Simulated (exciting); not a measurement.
BAsO4, space group I-4, B K edge of atom 6, with 4 O at 1.49 Å (distorted tetrahedral, site symmetry -4); the tensor is averaged over the atoms equivalent by symmetry. Method: exciting, all-electron LAPW+lo, LDA, exchange and screened direct term (singlet BSE), 3×3×4 shifted k points, 25 conduction bands, |G+q| up to 3 bohr⁻¹, full RPA screening with nempty = 50, Lorentzian half width 0.45 eV.

```xyz
6
Lattice="-2.2290 2.2290 3.3980 2.2290 -2.2290 3.3980 2.2290 2.2290 -3.3980" Properties=species:S:1:pos:R:3 pbc="T T T"
As    0.0000    0.0000    0.0000
O     3.2989    0.7133   -0.9514
O     1.5157    1.0699    4.3494
O    -1.0699    1.5157    2.4466
O     0.7133    1.1591    0.9514
B     0.0000    2.2290    1.6990
```

Energy from the Kohn–Sham onset, core level to the lowest empty state found on the meshes used; scaled to the maximum of the polarisation mean:

| E (eV) | curve 1 | curve 2 |
| --- | --- | --- |
| -4.5 | 0.03 | 0.03 |
| -4.0 | 0.04 | 0.03 |
| -3.5 | 0.05 | 0.04 |
| -3.0 | 0.07 | 0.06 |
| -2.5 | 0.11 | 0.09 |
| -2.0 | 0.18 | 0.15 |
| -1.5 | 0.37 | 0.35 |
| -1.0 | 0.95 | 0.84 |
| -0.5 | 1.37 | 0.58 |
| 0.0 | 1.42 | 0.42 |
| 0.5 | 1.38 | 0.59 |
| 1.0 | 0.57 | 1.07 |
| 1.5 | 0.30 | 0.69 |
| 2.0 | 0.26 | 0.38 |
| 2.5 | 0.30 | 0.37 |
| 3.0 | 0.33 | 0.48 |
| 3.5 | 0.35 | 0.64 |
| 4.0 | 0.24 | 0.93 |
| 4.5 | 0.18 | 0.73 |
| 5.0 | 0.20 | 0.37 |
| 5.5 | 0.23 | 0.24 |
| 6.0 | 0.21 | 0.18 |
| 6.5 | 0.13 | 0.15 |
| 7.0 | 0.09 | 0.14 |
| 7.5 | 0.08 | 0.14 |
| 8.0 | 0.07 | 0.13 |
| 8.5 | 0.06 | 0.12 |
| 9.0 | 0.08 | 0.12 |
| 9.5 | 0.10 | 0.12 |
| 10.0 | 0.12 | 0.12 |
| 10.5 | 0.10 | 0.12 |
| 11.0 | 0.09 | 0.12 |
| 11.5 | 0.07 | 0.12 |
| 12.0 | 0.06 | 0.11 |
| 12.5 | 0.06 | 0.12 |
| 13.0 | 0.07 | 0.12 |
| 13.5 | 0.07 | 0.12 |
| 14.0 | 0.07 | 0.12 |
| 14.5 | 0.08 | 0.11 |
| 15.0 | 0.07 | 0.10 |
| 15.5 | 0.07 | 0.09 |
| 16.0 | 0.07 | 0.08 |
| 16.5 | 0.07 | 0.07 |
| 17.0 | 0.07 | 0.07 |
| 17.5 | 0.07 | 0.06 |
| 18.0 | 0.08 | 0.06 |
| 18.5 | 0.07 | 0.05 |
| 19.0 | 0.06 | 0.05 |

The database entry behind the starting cell is an old determination (1934), so it need not match the best structure at ambient conditions.

**Question.** The curves are the diagonal elements of Im ε for ε ∥ c and ⊥ c. Which is which?

Curve 1: ε ∥ c, maxima -0.7 eV (1.41), 0.2 eV (1.63) and 3.4 eV (0.35). Curve 2: ε ⊥ c, maxima -0.9 eV (0.89), 1.1 eV (1.10) and 4.1 eV (1.00). A K edge probes the empty p states along ε, which follow the bonds' lengths and directions.

Wall times in the study that this comes from, which may hold more runs than are used here (exciting, LDA, LAPW, BAsO4, 6 atoms), all on 2 MPI ranks of Arm Neoverse V1, shared host:

| run | k-mesh | empty bands | runs | wall time |
| --- | --- | --- | --- | --- |
| SCF | 4×4×4 | – | 2 | 7.7 to 8.2 min each |
| core-level BSE | 3×3×4 | 25 | 1 | 28 min |

Each time is that of one step. Some steps read the files of earlier runs, which need not all be listed here.

[Banner, clock and machine lines of the logs are left out without a mark of their own.]

[Logs are printed without paths, hosts, clocks, repeated set-up lines and the standing remarks that a program may print on its own settings, such as how far it seeks lower states.]

[Hosts, paths, dates, database ids (printed as entryN), source tags and the programs' standing remarks are cut or masked in the printed files.]
